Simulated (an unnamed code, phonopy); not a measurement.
# SnSe: free energy at 300 K against volume, fitted and tested on a withheld row

System: SnSe, 1 Sn and 1 Se in the cell, space group Fm-3m. From the study “SnSe (Fm-3m): a volume series of phonon spectra”.

Method: DFT LDA, scalar-relativistic, plane waves, PAW (unnamed code). Settings shared by all rows: cutoff 420 eV. The log warns that the k-mesh is coarse for the response calculation and asks for a check on a denser one.

The table, with one value held back:

```csv
volume (Å³/atom),free energy at 300 K (meV/atom)
24.808,9.57
25.191,3.77
25.575,?
25.959,-1.41
26.342,-1.23
```

Q: Choose a law, fit it, and give the withheld free energy at 300 K (volume = 25.575 Å³/atom).

**Law.** Energy against volume follows the Birch–Murnaghan form, which is a polynomial in the Eulerian strain: second order (which fixes B′ at 4), a parabola in t = (V/25.575)^(−2/3) − 1. In symbols, E = c0 + c1 t + c2 t², with free energy at 300 K in meV/atom.

**Fit.** Least squares on 4 rows gives c0 = 0.18045, c1 = 259.471 and c2 = 9638.91.

| volume (Å³/atom) | t | computed | fit | computed − fit |
| --- | --- | --- | --- | --- |
| 24.808 | 0.020507 | 9.57 | 9.555 | 0.015 |
| 25.191 | 0.010137 | 3.77 | 3.801 | -0.031 |
| 25.959 | -0.0098862 | -1.41 | -1.443 | 0.033 |
| 26.342 | -0.019507 | -1.23 | -1.213 | -0.017 |

The slope vanishes at t = -0.01346, so the minimum lies at V = 25.575 × (1 + t)^(−3/2) = 26.1 Å³/atom. There B = V d²E/dV² = (4/9)(1 + t)² (d²E/dt²) / V = 51.2 GPa.

**Prediction.** At volume = 25.575 Å³/atom, t = 0, so the law predicts 0.180 meV/atom. The computed value is 0.18 meV/atom, within one unit of its last digit of the prediction. The row lies between fitted rows, so this is an interpolation.

Wall times in the study that this comes from, which may hold more runs than are used here (unnamed code, LDA, SnSe, 2 atoms, cutoff 420 eV), all on 2 threads of Arm Neoverse V1, shared host:

| run | k-mesh | q-mesh | runs | wall time |
| --- | --- | --- | --- | --- |
| SCF | 6×6×6 | – | 1 | 1.1 s |
| cell relaxation | 8×8×8 | – | 2 | 2.9 to 5 s each |
| DFPT phonons | 8×8×8 | 4×4×4 | 6 | 5.8 to 6.5 min each |
| SCF | 8×8×8 | – | 5 | 0.97 to 1.1 s each |

[Logs are printed without paths, hosts, clocks, repeated set-up lines and the standing remarks that a program may print on its own settings, such as how far it seeks lower states.]

[Hosts, paths, dates, database ids (printed as entryN), source tags and the programs' standing remarks are cut or masked in the printed files.]

[A step with changed settings may run another functional than the one named; its input shows which.]
